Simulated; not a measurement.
# Charge state 0 of V_i (6-fold void) in Li3VO4 (Pmn2_1), part 2 of 2

Aim: the structure, spin and electronic states of V_i (6-fold void) in Li3VO4 (Pmn2_1) with charge 0. The model is a cell of 64 host atoms with 1 V put in.

Plane-wave PAW DFT, PBEsol; relaxation and single points of a defect supercell.

So far: Starting point; Relaxing the atoms, PBEsol.

## 3. Single point

Level of this step: plane-wave PAW DFT, PBEsol; single point of a neutral defect supercell on the structure relaxed with PBEsol.

Defect states can disperse in a cell of this size, so the energy is taken again at a 2×2×2 shifted mesh, on the relaxed structure. This run also reports how far each state near the gap is spread, and the spin density at the nuclei.

The sampling is now a 2×2×2 shifted mesh.

The input, q0_M1.point/input.yaml:

```yaml
crystal:
  checkpoint: "../q0_M1.relax.run"
  host: checkpoint
basis:
  ecutwfc: 420
  xc_grid: 2
hamiltonian:
  xc: pbesol
kpoints:
  mp_grid: { grid: [2, 2, 2], shift: [0.5, 0.5, 0.5] }
magnetization:
  spin_polarized: true
  initial_magnetization: 1
  spin_locking: { lock_magnetization: hard }
scf:
  occupations: { method: fermi_dirac, width: 0.01 }
  max_iter: 100
output:
  forces: true
  eigenvalues: true
  charged_corrections:
    epsilon: [3.25, 3.13, 3.33]
    static_epsilon: [6.65, 6.29, 7.7]
    defect_position: [0.414178, 0.165194, 0.248984]
  eigenstates: { localisation: true }
  populations: true
  efg: {}
checkpoint:
  read: "../q0_M1.relax.run"
  write: "../q0_M1.point.run"
  compress: false
  write_wavefunctions: false
  write_every: 100000
```

The run is started by

```bash
$ dft run input.yaml --threads 4 --pin off --max-ram 7536MiB --backend cpu --events-out ev --progress --plain --runs-dir out
```

Numbers of over 12 decimals in the logs are rounded to 6 here.

The log of the run:

```text
[...]
crystal.checkpoint: the structure is that of <dir>, a `relax` run, at its step 17: its result, under pbesol at a charge of 0 e; 65 atoms read, 0 with a starting moment; crystal.structure_sha256 for this input is
[...]
Crystal: 65 atoms, lattice volume = 670.475 Å³
Basis set: ecut = 420 eV, 13091 PW (Γ), exchange–correlation on 144×144×144 points (8 copies of the dense FFT grid, shifted against one another)
Bands: 256, of which v1, the nominal top of the filled ones, is band 191 counted from 1 (190 counted from 0)
Symmetry: 1 space group operations
[...]
k-points: 4 of 8 (time reversal used)
[...]
Stability of the state it starts from, as read at its close in the collinear treatment: not read negative (Ritz values of 1 − χ₀K, real part plus size of imaginary part, from 0.42 to 0.44, by its mixing steps under no symmetry); [...]
Starting moments: Σ|m| = 1 μB on 65 of 65 sites; this step starts from the density that it was given
[...]
iter 1 solved again at ethr=1.58e-6 eV; its pass at ethr=3.10e-3 eV (dr2=6.04e-3 eV) is discarded
[...]
SCF iter  20: F=-48856.015518 eV  HF=-48856.015518 eV  |F-HF|=4.47e-8  |Δ(HF+E_count)|=   1.22e-9  Δρ=1.77e-6 (↑8.92e-7 ↓1.77e-6)  dr2=5.10e-8  dr2_m=4.68e-9  M=1.000 μB ∫|m|=3.339 μB  ethr=4.14e-12  ⟨swp⟩=2.5  Hψ=3600  notcnv=0
SCF 1 converged in 20 iterations: F = -48856.015518 eV  dr2 = 5.10e-8
[...]
SCF converged after 20 iterations
[...]
Magnetization: 1.0000 μB (191.0000 up, 190.0000 down)
Absolute magnetization: 3.3552 μB (∫|ρ↑−ρ↓|, with the PAW one-centre terms)
[...]
Per-site moments (μB) at R_I (Å): [(0.000898531, 0.785193), (-0.000114448, 0.791649), (0.000311756, 0.808593), [... 62 left out ...]
Free energy (F): -48856.015518 eV
[...]
Internal energy: -48856.013379 eV  (E = F + TS)
E sigma→0 (E₀):  -48856.014448 eV
Entropy (-TS):   -0.002139 eV (-0.033 meV/atom)
Fermi energy:    7.475779 (↑ 7.280942, ↓ 7.475780) eV
[...]
--- Forces (eV/Å), atoms counted from 1 ---
  atom   1  Li     0.00129910    -0.00105916     0.00206130
  atom   2  Li    -0.00013949     0.00475087    -0.00111506
  [... 2 atoms left out ...]
  atom   5  Li    -0.00304017     0.00246109    -0.00113067
  [... 3 atoms left out ...]
  atom   9  Li     0.00269391     0.00196993    -0.00143265
  [... 15 atoms left out ...]
  atom  25  V      0.00026744    -0.01703018    -0.00347803
  [... 7 atoms left out ...]
  atom  33  O      0.01427470     0.00970014     0.00125450
  [... 3 atoms left out ...]
  atom  37  O      0.00042479    -0.00378386     0.01728153
  [... 4 atoms left out ...]
  atom  42  O     -0.01533849     0.00971961     0.00121330
  [... 4 atoms left out ...]
  atom  47  O     -0.00323208    -0.00564953     0.01053392
  [... 3 atoms left out ...]
  atom  51  O      0.00353991    -0.00594882     0.00998305
  [... 5 atoms left out ...]
  atom  57  O     -0.00012838     0.00356858     0.00610729
  [... 7 atoms left out ...]
  atom  65  V      0.00113368    -0.02536822     0.00339170
  max |Σ_I F_I| component: 1.94e-5 eV/Å
--- PAW observables at the nuclei: V_zz in 10²¹ V/m², potentials from the cell's mean, atoms counted from 1 ---
  [... 8 lines on atoms farther from the defect left out ...]
  atom   5  Li V_zz =    -0.142140   η = 0.1427   by run symmetry: allowed
            electrostatic potential = -168.062161 V   contact ρ = 93.147735 e/Å³   contact ρ_s (e/Å³): all electrons +0.001808, valence +0.002160
  [... 6 lines on atoms farther from the defect left out ...]
  atom   9  Li V_zz =    -0.142250   η = 0.1449   by run symmetry: allowed
[...]
atom  25  V  V_zz =    -6.955493   η = 0.4170   by run symmetry: allowed
[...]
atom  33  O  V_zz =    +1.836520   η = 0.8182   by run symmetry: allowed
[...]
atom  37  O  V_zz =    +3.401586   η = 0.0625   by run symmetry: allowed
[...]
atom  42  O  V_zz =    +1.837154   η = 0.8165   by run symmetry: allowed
[...]
atom  47  O  V_zz =    +3.094332   η = 0.1424   by run symmetry: allowed
[...]
atom  51  O  V_zz =    +3.093820   η = 0.1425   by run symmetry: allowed
[...]
atom  57  O  V_zz =    +2.554691   η = 0.3356   by run symmetry: allowed
[...]
atom  65  V  V_zz =    +2.079788   η = 0.4561   by run symmetry: allowed
[...]
--- Band table (eV; the first three rows and the last of 8) ---
[...]
[... further k-points left out ...]
--- Löwdin populations: 65 sites ---
  site symbol       q [e]    m [muB]
     0     Li      2.2630     0.0008
     1     Li      2.2633     0.0001
  [... 2 atoms left out ...]
     4     Li      2.2615     0.0011
  [... 3 atoms left out ...]
     8     Li      2.2615     0.0011
  [... 15 atoms left out ...]
    24      V     11.7918    -0.1723
  [... 7 atoms left out ...]
    32      O      6.8488     0.0048
  [... 3 atoms left out ...]
    36      O      6.8546    -0.0038
  [... 4 atoms left out ...]
    41      O      6.8487     0.0048
  [... 4 atoms left out ...]
    46      O      6.8563    -0.0025
  [... 3 atoms left out ...]
    50      O      6.8564    -0.0025
  [... 5 atoms left out ...]
    56      O      6.7837    -0.0478
  [... 7 atoms left out ...]
    64      V     12.1111     1.6266
  spilling = 0.006244 (of n_electrons = 381.000000)
```

Elapsed: 1.7 min, on 4 threads of Intel Xeon 6975P-C (Granite Rapids), shared host; peak memory 3.8 GiB; 6.4 min of CPU time.

In the SCF lines HF is the Harris–Foulkes energy and dr2 the Hartree energy of the density residual, in eV; the loop may stop once dr2 is under the threshold and the program's other checks hold. Hψ counts applications of the Hamiltonian.

Under PBEsol at a 2×2×2 shifted mesh the largest force component on this structure is 0.07 eV/Å.

From eigenstates.tsv, first k-point; energies on the run's zero. The participation number counts the atoms that a state is spread over, of 65; bands count from 0.

```csv
spin,band,energy (eV),occupation,participation,largest share on,share
down,184,3.399,1.00,25.8,O48,0.07
down,185,3.426,1.00,20.4,O36,0.12
down,186,3.445,1.00,21.8,O58,0.10
down,187,3.487,1.00,9.9,O38,0.20
down,188,6.901,1.00,4.1,V25,0.39
down,189,7.439,0.97,6.2,V28,0.36
down,190,7.524,0.01,9.2,V26,0.22
down,191,7.544,0.00,7.3,V31,0.24
down,192,7.571,0.00,7.3,V31,0.24
down,193,7.593,0.00,8.8,V26,0.25
down,194,7.606,0.00,5.8,V26,0.36
up,185,3.427,1.00,27.2,O59,0.07
up,186,3.441,1.00,17.9,O58,0.13
up,187,3.486,1.00,10.9,O38,0.19
up,188,6.525,1.00,3.3,V65,0.50
up,189,6.903,1.00,3.1,V65,0.55
up,190,6.964,1.00,2.9,V65,0.57
up,191,7.605,0.00,11.4,V27,0.16
up,192,7.622,0.00,9.4,V26,0.21
up,193,7.642,0.00,4.8,V26,0.43
up,194,7.682,0.00,5.7,V29,0.29
up,195,7.707,0.00,12.2,V26,0.16
```

Under PBEsol at the first k-point of a 2×2×2 shifted mesh, the highest filled state is spin down, spread over 6 of 65 atoms, and the lowest empty one, 0.08 eV above it, is spin down, spread over 9 of 65 atoms.

Löwdin populations of the atoms near the centre, and their excess over far atoms of the same element, which can also hold differences between inequivalent host sites (the log counts sites from 0):

```csv
atom,distance from the centre (Å),electrons,excess
V65,0.09,12.111,0.418
O42,1.93,6.849,0.030
O33,1.93,6.849,0.030
O57,2.04,6.784,-0.035
O37,2.06,6.855,0.036
O51,2.21,6.856,0.037
O47,2.22,6.856,0.037
V25,2.38,11.792,0.099
```

The largest moments in the atoms' spheres: V65 1.18, V28 -0.30, V27 0.22, V25 -0.13, V31 -0.10, V32 -0.10 μB.

## 4. Outcome

```yaml
charge: 0
total_moment: 1.00 μB, locked in the input
energy_gained_in_the_first_finished_relaxation_of_this_state_as_set_up: 4.88 eV, from the start as set up
largest_displacement_from_the_places_given_at_the_start: 0.67 Å
neighbours_of_v65: O 1.98, O 1.98, O 1.99, O 2.10, O 2.17, O 2.17 Å
highest_filled_state_at_the_first_k_point: spin down, spread over 6 of 65 atoms
lowest_empty_state_at_the_first_k_point: 0.08 eV above it, spin down, spread over 9 of 65 atoms
largest_moment_in_an_atom_s_sphere: 1.18 μB on V65
```

In words: At charge 0 the cell relaxes by 4.88 eV from its start (a figure that depends in part on that start) in its first finished relaxation; after the last one (PBEsol) atoms stand up to 0.67 Å from the places given at the start; at the first k-point the highest filled state is spread over 6 of 65 atoms and the lowest empty one lies 0.08 eV above it. The energy fell by 4.881 eV from the randomly displaced start; against the sites as typed, Li23 ends farthest off, by 0.67 Å, once the mean shift is taken out. Limits: PBEsol makes the gap too small and tends to spread out bound carriers.

[Logs are printed without paths, hosts, clocks, repeated set-up lines and the standing remarks that a program may print on its own settings, such as how far it seeks lower states.]

[Hosts, paths, dates, database ids (printed as entryN), source tags and the programs' standing remarks are cut or masked in the printed files.]

[A defect's name tells the site on which it was built; relaxed atoms can leave that site.]

[For some hosts the program warned that the k-mesh of the response run may be too coarse for force constants and the static dielectric constant; such warnings are not shown here.]
